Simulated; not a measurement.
**BiTeI (P3m1): the LDA gap against the wavefunction cutoff**

How far can the wavefunction cutoff be lowered for the gap of BiTeI (P3m1)?

Program: an electronic-structure code. Level of theory: DFT, LDA, plane waves, PAW; PAW set soft_1. Results are calculated unless marked as measured.

## (1) The starting structure

Symmetry: P3m1, No. 156, trigonal system. The conventional cell has a = 4.339 Å, b = 4.339 Å, c = 6.854 Å, α = 90.00°, β = 90.00°, γ = 120.00°. Nearest to Bi lie 3 Te at 3.02 Å and 3 I at 3.25 Å. Te has 3 Bi at 3.02 Å nearest. Nearest to I lie 3 Bi at 3.25 Å. Farther neighbours and most contacts between anions are not listed.

Geometry: measured lattice cell, ions relaxed with LDA; the structure entry is the Materials Project's. The runs that relaxed it are not among those shown. Spin-orbit coupling is left out unless a step names it.

## (2) Wavefunction cutoff: 190 eV

File input.yaml:

```yaml
crystal:
  lattice:
    - [4.3391, 0.0, 0.0]
    - [-2.16955, 3.757771, 0.0]
    - [0.0, 0.0, 6.854]
  atoms:
    - { symbol: Bi, position: [0.0, 0.0, 0.921036962] }
    - { symbol: Te, position: [0.6666666667, 0.3333333333, 0.6749445751] }
    - { symbol: I, position: [0.3333333333, 0.6666666667, 0.2233184529] }
kpoints:
  mp_grid: { grid: [6, 6, 4] }
  band_path:
    path:
      - [0.0, 0.0, 0.0]
      - [0.49999999, 1.0e-08, 0.0]
      - [0.33333333, 0.33333335, 0.0]
      - [0.0, 0.0, 0.5]
      - [0.49999999, 1.0e-08, 0.5]
      - [0.33333333, 0.33333335, 0.5]
      - [0.033333333, 0.033333335, 0.5]
    npoints: 1
hamiltonian:
  xc: lda
  pseudopotentials: { kind: paw, paw: { folder: soft_1 }, xc_functional: pbe }
scf:
  occupations: { method: fermi_dirac, width: 0.02 }
  n_extra_bands: 5
  max_iter: 80
output:
  eigenvalues: true
  write_density: true
  write_potential: true
  elf: true
  volumetric_format: npy
basis:
  ecutwfc: 190.0
```

Command:

```console
$ dft run input.yaml --threads 3 --pin off --max-ram 92160MiB --backend cuda --events-out ev --progress --plain --runs-dir out --devices 1 --max-vram 13GiB
```

Numbers of over 12 decimals in the logs are rounded to 6 here.

Output:

```text
Warning: basis.ecutwfc = 190 eV is below the records' recommended 420 eV, and the density's cutoff is lower with it unless basis.ecutrho_ratio is high enough to keep the records' density cutoff: compare with a run at a higher cutoff
scf.n_extra_bands = 5 over 24 filled bands (N_el = 48.0): the run solves 29 bands
GPUs: using 1 of 1 available (devices: 1).
Engine: dft, x86_64-unknown-linux-gnu
Pseudopotentials: kind: paw
Pseudopotential: Bi, paw, valence charge 15, recommended cutoff 420 eV (normal), soft_1/Bi.paw
Pseudopotential: Te, paw, valence charge 16, recommended cutoff 420 eV (normal), soft_1/Te.paw
Pseudopotential: I, paw, valence charge 17, recommended cutoff 420 eV (normal), soft_1/I.paw
Functional definition: SPW92
  exchange = slater_x
  correlation = pw_c
device memory: the entry about to start is reckoned to put 0.8 GiB on a device that reports 56.2 GiB free (of which the cap on the GPU budget leaves the run 13.0 GiB)
GPU FFT provider: cuFFT
GPU libraries: cuBLAS 13.8.2, cuFFT 12.4.0, cuSOLVER 12.3.4
Crystal: 3 atoms, lattice volume = 111.757 Å³
Basis set: ecut = 190 eV, 687 PW (Γ)
Bands: 29, of which v1, the nominal top of the filled ones, is band 24 counted from 1 (23 counted from 0)
Symmetry: 6 space group operations
Space group: P3m1 (ITA 156), of the structure as read, at distance tolerance 4.8e-5 Å
k-points: 24 of 144 (time reversal used)
Non-local potential: Bi, projectors of the file, l = 0: 2, l = 1: 2, l = 2: 2, l = 3: 1
Non-local potential: Te, projectors of the file, l = 0: 2, l = 1: 2, l = 2: 2, l = 3: 1
Non-local potential: I, projectors of the file, l = 0: 2, l = 1: 2, l = 2: 2, l = 3: 1
PAW form: soft (Blöchl's): semilocal exchange-correlation on the pseudo side does not see the compensation charge
PAW frozen core: Bi, regenerated for the run's functional, and the local potential with it (the file was generated under x = pbe(κ = 0.804, μ = 0.219515), c = pbe(β = 0.066725))
PAW frozen core: Te, regenerated for the run's functional, and the local potential with it (the file was generated under x = pbe(κ = 0.804, μ = 0.219515), c = pbe(β = 0.066725))
PAW frozen core: I, regenerated for the run's functional, and the local potential with it (the file was generated under x = pbe(κ = 0.804, μ = 0.219515), c = pbe(β = 0.066725))
PAW one-centre angular grid: Bi, 590 points (default); XC on 64 Gauss nodes
PAW one-centre angular grid: Te, 590 points (default); XC on 64 Gauss nodes
PAW one-centre angular grid: I, 590 points (default); XC on 64 Gauss nodes
Initial density: superposition of atomic densities (chi_scale 0.1, normalization cell, long waves kept (reshape's long-wave potential 0.16 eV rms))
Initial wavefunctions: pseudopotential atomic-orbital guess
GPU buffer pool allocated for 12800 grid points (all kernels)
GPU transforms: local potential and band sums: pruned to the plane-wave sphere, on 20×20×32
Functional: x = slater, c = lda
SCF iter   1: F=—  HF=-26253.439387 eV  |F-HF|=—  |Δ(HF+E_count)|=         —  Δρ=6.22e-2  dr2=1.20e1  ethr=3.10e-3  ⟨swp⟩=8.6  Hψ=3438  notcnv=0
preconditioner: auto → Resta (q_TF=auto, 2.370 Å⁻¹)  ε∞=3.8  [insulator: Δε(μ)=0.933 eV  Ē_g=8.976 eV  σ=0.020 eV  W_gap=1.00  n_scr=22 (ndim 8)  ℏωp=14.9 eV  f_vac=0.050  D(μ)=0.00/eV (n_scr^D=0)  ε∞_Penn≈3.8]
SCF iter   2: F=—  HF=-26250.069559 eV  |F-HF|=—  |Δ(HF+E_count)|=    3.37e0  Δρ=2.04e-2  dr2=2.93e-1  ethr=3.10e-3  ⟨swp⟩=3.4  Hψ=1715  notcnv=0
SCF iter   3: F=—  HF=-26249.935461 eV  |F-HF|=—  |Δ(HF+E_count)|=   1.34e-1  Δρ=7.70e-3  dr2=4.41e-2  ethr=6.10e-4  ⟨swp⟩=2.0  Hψ=1441  notcnv=0  defer=24
SCF iter   4: F=—  HF=-26249.935498 eV  |F-HF|=—  |Δ(HF+E_count)|=   3.72e-5  Δρ=1.69e-3  dr2=3.83e-3  ethr=9.19e-5  ⟨swp⟩=2.0  Hψ=1224  notcnv=0  defer=24
SCF iter   5: F=—  HF=-26249.934977 eV  |F-HF|=—  |Δ(HF+E_count)|=   5.21e-4  Δρ=2.61e-4  dr2=1.60e-4  ethr=7.99e-6  ⟨swp⟩=2.0  Hψ=887  notcnv=0  defer=24
SCF iter   6: F=—  HF=-26249.934947 eV  |F-HF|=—  |Δ(HF+E_count)|=   3.03e-5  Δρ=9.53e-5  dr2=2.84e-5  ethr=3.34e-7  ⟨swp⟩=2.0  Hψ=840  notcnv=0  defer=24
SCF iter   7: F=—  HF=-26249.935275 eV  |F-HF|=—  |Δ(HF+E_count)|=   3.28e-4  Δρ=3.13e-5  dr2=2.72e-6  ethr=5.91e-8  ⟨swp⟩=2.0  Hψ=777  notcnv=0  defer=24
SCF iter   8: F=—  HF=-26249.935275 eV  |F-HF|=—  |Δ(HF+E_count)|=   4.51e-8  Δρ=8.37e-6  dr2=2.53e-7  ethr=5.66e-9  ⟨swp⟩=2.5  Hψ=1056  notcnv=0  defer=24
SCF iter   9: F=-26249.935275 eV  HF=-26249.935275 eV  |F-HF|=1.05e-9  |Δ(HF+E_count)|=   1.84e-8  Δρ=1.60e-6  dr2=5.28e-9  ethr=2.08e-10  ⟨swp⟩=8.2  Hψ=2230  notcnv=0
SCF 1 converged in 9 iterations: F = -26249.935275 eV  dr2 = 5.28e-9
[...]
device memory: the entry about to start is reckoned to put 0.8 GiB on a device that reports 57.0 GiB free (of which the cap on the GPU budget leaves the run 13.0 GiB)
NSCF: frozen V_eff on 7 k-points
SCF converged after 9 iterations
Free energy (F): -26249.935275 eV
Harris-Foulkes:  -26249.935275 eV  (|F-HF|=1.05e-9)
Internal energy: -26249.935275 eV  (E = F + TS)
E sigma→0 (E₀):  -26249.935275 eV
Fermi energy:    7.691829 eV
--- Per-component energies (eV) ---
  E_band       = -830.013820
  E_kinetic    = 645.642473
  E_local      = -5327.966975  (includes V_loc(G=0)·N_el)
  E_nonlocal   = 573.982812
  E_hartree    = 2341.157442
  E_xc         = -392.385844
  E_vxc        = -360.196882  (∫ρ·V_xc dr)
  E_paw        = -19488.734971  (= ΣΔE_a)
  E_vpaw       = -1043.795600  (= ΣTr[D̂ρ^β])
  E_aug_tail   = 0.007469  (compensation charges beyond the density's cutoff)
  E_ewald      = -4603.092693
  E_core_change = 1.455012  (= ΣΔE_core)
  E_smearing   = -0.000000  (= −TS)
  E_closure    = -0.000000  (closes the sum)
  Σ components = -26249.935275   (vs F -26249.935275, Δ=0.00e0)
--- Band table (eV; the first three rows and the last of 24) ---
  k-point 0: bands = [... 20 lower, 5.8281, 6.3281, 6.3281, 6.3603, 8.6711, 9.3594, 9.3594, 12.8798, ... 1 higher]
  k-point 1: bands = [... 20 lower, 5.8128, 6.4592, 6.4592, 6.7221, 8.4924, 9.2523, 9.2523, 12.8449, ... 1 higher]
  k-point 2: bands = [... 20 lower, 5.8136, 6.5656, 6.5656, 7.0829, 8.2934, 9.1624, 9.1624, 12.6146, ... 1 higher]
  k-point 23: bands = [... 20 lower, 3.5616, 6.1783, 6.4070, 6.6333, 9.1946, 9.6796, 10.2552, 13.8312, ... 1 higher]
```

It took 5.6 s on 1 × NVIDIA H100 80GB HBM3 (shared by 6 runs) with 3 threads of AMD EPYC 7R13 (Zen 3), shared host; peak memory 0.91 GiB.

This step gave:

| Quantity | Value |
| --- | --- |
| gap | 1.185 eV |
| valence top at | k = (0.033, 0.033, 0.500) |
| conduction bottom at | A |
| least direct gap | 1.210 eV |

The gap is indirect, with the least direct gap 0.03 eV higher.

## (3) Wavefunction cutoff: 290 eV

Changes to input.yaml since step 2:

```diff
@@ -25,3 +25,3 @@
 scf:
-  occupations: { method: fermi_dirac, width: 0.02 }
+  occupations: { method: fixed }
   n_extra_bands: 5
@@ -35,2 +35,2 @@
 basis:
-  ecutwfc: 190.0
+  ecutwfc: 290.0
```

Output:

```text
[...]
GPUs: using 1 of 1 available (devices: 1).
[...]
GPU FFT provider: cuFFT
GPU libraries: cuBLAS 13.8.2, cuFFT 12.4.0, cuSOLVER 12.3.4
Crystal: 3 atoms, lattice volume = 111.757 Å³
Basis set: ecut = 290 eV, 1231 PW (Γ)
Bands: 29, of which v1, the nominal top of the filled ones, is band 24 counted from 1 (23 counted from 0)
[... 1 set-up line as in the run before ...]
[...]
--- Band table (eV; the first three rows and the last of 24) ---
  k-point 0: bands = [... 20 lower, 5.7185, 6.2031, 6.2031, 6.2816, 8.6079, 9.1544, 9.1544, 12.9419, ... 1 higher]
  k-point 1: bands = [... 20 lower, 5.6585, 6.3204, 6.3204, 6.6848, 8.4016, 9.0123, 9.0123, 12.7628, ... 1 higher]
  k-point 2: bands = [... 20 lower, 5.6120, 6.4257, 6.4257, 7.0366, 8.1554, 8.8673, 8.8673, 12.5013, ... 1 higher]
  k-point 23: bands = [... 20 lower, 3.3721, 6.0474, 6.2743, 6.6006, 9.0052, 9.5048, 9.9717, 13.6583, ... 1 higher]
[key lines of the parts left out:]
SCF converged after 9 iterations
Free energy (F): -26271.829629 eV
Fermi energy:    7.036648 eV
```

Elapsed: 5.3 s, on 1 × NVIDIA H100 80GB HBM3 (shared by 6 runs) with 3 threads; peak memory 0.91 GiB; 3.7 s of CPU time.

Numbers from this step:

```yaml
gap: 1.075 eV
valence_top_at: k = (0.033, 0.033, 0.500)
conduction_bottom_at: A
least_direct_gap: 1.119 eV
```

The gap is 1.075 eV, −0.110 eV from the run before at this level.

## (4) Wavefunction cutoff: 420 eV (the default)

input.yaml, the sections that differ from step 3:

```yaml
kpoints:
  mp_grid: { grid: [6, 6, 4] }
  band_path:
    path:
      - [[0.0, 0.0, 0.0], [0.49999999, 1.0e-08, 0.0], [0.33333333, 0.33333335, 0.0], [0.0, 0.0, 0.0], [0.0, 0.0, 0.5], [0.49999999, 1.0e-08, 0.5], [0.33333333, 0.33333335, 0.5], [0.0, 0.0, 0.5]]
      - [[0.49999999, 1.0e-08, 0.5], [0.49999999, 1.0e-08, 0.0]]
      - [[0.33333333, 0.33333335, 0.5], [0.33333333, 0.33333335, 0.0]]
    npoints: 10
scf:
  occupations: { method: fermi_dirac, width: 0.02 }
  n_extra_bands: 5
# crystal, hamiltonian, output: as in step 3
# basis: removed
```

Output:

```text
[...]
GPUs: using 1 of 1 available (devices: 1).
[...]
GPU FFT provider: cuFFT
GPU libraries: cuBLAS 13.8.2, cuFFT 12.4.0, cuSOLVER 12.3.4
Crystal: 3 atoms, lattice volume = 111.757 Å³
Basis set: ecut = 420 eV, 2213 PW (Γ)
Bands: 29, of which v1, the nominal top of the filled ones, is band 24 counted from 1 (23 counted from 0)
[... 1 set-up line as in the run before ...]
[...]
--- Band table (eV; the first three rows and the last of 24) ---
  k-point 0: bands = [... 20 lower, 5.7100, 6.1979, 6.1979, 6.2758, 8.6017, 9.1440, 9.1440, 12.9338, ... 1 higher]
  k-point 1: bands = [... 20 lower, 5.6506, 6.3144, 6.3144, 6.6821, 8.3961, 9.0008, 9.0008, 12.7511, ... 1 higher]
  k-point 2: bands = [... 20 lower, 5.6059, 6.4215, 6.4215, 7.0358, 8.1502, 8.8579, 8.8579, 12.4895, ... 1 higher]
  k-point 23: bands = [... 20 lower, 3.3695, 6.0452, 6.2721, 6.6014, 8.9987, 9.4972, 9.9593, 13.6489, ... 1 higher]
[key lines of the parts left out:]
SCF converged after 8 iterations
Free energy (F): -26272.037097 eV
Fermi energy:    7.598659 eV
```

Wall time 13 s (1 × NVIDIA H100 80GB HBM3 (shared by 6 runs) with 3 threads); peak memory 0.94 GiB; 6.2 s of CPU time.

Numbers from this step:

```yaml
gap: 1.072 eV
valence_top_at: k = (0.033, 0.033, 0.500)
conduction_bottom_at: A
least_direct_gap: 1.114 eV
```

The gap is 1.072 eV, −0.002 eV from the run before at this level.

## (5) Wavefunction cutoff: 630 eV

input.yaml, the sections that differ from step 4:

```yaml
kpoints:
  mp_grid: { grid: [6, 6, 4] }
  band_path:
    path:
      - [0.0, 0.0, 0.0]
      - [0.49999999, 1.0e-08, 0.0]
      - [0.33333333, 0.33333335, 0.0]
      - [0.0, 0.0, 0.5]
      - [0.49999999, 1.0e-08, 0.5]
      - [0.33333333, 0.33333335, 0.5]
      - [0.033333333, 0.033333335, 0.5]
    npoints: 1
scf:
  occupations: { method: fixed }
  n_extra_bands: 5
  max_iter: 80
output:
  eigenvalues: true
basis:
  ecutwfc: 630.0
# crystal, hamiltonian: as in step 4
```

Output:

```text
[...]
GPUs: using 1 of 1 available (devices: 1).
[...]
GPU FFT provider: cuFFT
GPU libraries: cuBLAS 13.8.2, cuFFT 12.4.0, cuSOLVER 12.3.4
Crystal: 3 atoms, lattice volume = 111.757 Å³
Basis set: ecut = 630 eV, 3995 PW (Γ)
Bands: 29, of which v1, the nominal top of the filled ones, is band 24 counted from 1 (23 counted from 0)
[... 1 set-up line as in the run before ...]
[...]
--- Band table (eV; the first three rows and the last of 24) ---
  k-point 0: bands = [... 20 lower, 5.7100, 6.1978, 6.1978, 6.2755, 8.6018, 9.1438, 9.1438, 12.9332, ... 1 higher]
  k-point 1: bands = [... 20 lower, 5.6505, 6.3144, 6.3144, 6.6819, 8.3961, 9.0006, 9.0006, 12.7505, ... 1 higher]
  k-point 2: bands = [... 20 lower, 5.6059, 6.4214, 6.4214, 7.0358, 8.1500, 8.8577, 8.8577, 12.4889, ... 1 higher]
  k-point 23: bands = [... 20 lower, 3.3695, 6.0451, 6.2719, 6.6013, 8.9985, 9.4971, 9.9590, 13.6485, ... 1 higher]
[key lines of the parts left out:]
SCF converged after 8 iterations
Free energy (F): -26272.041054 eV
Fermi energy:    7.035829 eV
```

Elapsed: 8.8 s, on 1 × NVIDIA H100 80GB HBM3 (shared by 6 runs) with 3 threads; peak memory 0.92 GiB.

This step gave:

- gap: 1.072 eV
- valence top at: k = (0.033, 0.033, 0.500)
- conduction bottom at: A
- least direct gap: 1.114 eV

The gap is 1.072 eV, as in the run before at this level.

## (6) The series

Differences are against the last row; a negative gap means that bands overlap, and a run with a band path holds that path's time. Times are wall times on 1 × NVIDIA H100 80GB HBM3 (shared by 6 runs) with 3 threads of AMD EPYC 7R13 (Zen 3), shared host, good to a factor of about two.

```
wavefunction cutoff  gap (eV)  direct gap (eV)  gap error (eV)  energy error (meV/atom)  irreducible k   time
             190 eV     1.185            1.210          +0.113                  +7368.6             24  5.6 s
             290 eV     1.075            1.119          +0.002                    +70.5             24  5.3 s
             420 eV     1.072            1.114          +0.000                     +1.3             24   13 s
             630 eV     1.072            1.114          +0.000                     +0.0             24  8.8 s
```

## (7) What came out

```
190 eV : 1.185 eV
290 eV : 1.075 eV
420 eV : 1.072 eV
630 eV : 1.072 eV
```

**Reading.** The gap holds to 0.02 eV from 290 eV on. At 190 eV the gap is off by +0.113 eV and the energy by +7369 meV/atom.

[Paths, hosts, dates, memory and timing lines, banners, echoed tables and standing remarks are left out of the program output.]

[Logs are printed without paths, hosts, clocks, repeated set-up lines and the standing remarks that a program may print on its own settings, such as how far it seeks lower states.]

[Runs of the session that timed out or met a known fault of the program may be left out.]

[Cells called generated may have been cut or substituted from an entry of the Crystallography Open Database or the Materials Project.]

[Hosts, paths, dates, database ids (printed as entryN), source tags and the programs' standing remarks are cut or masked in the printed files.]
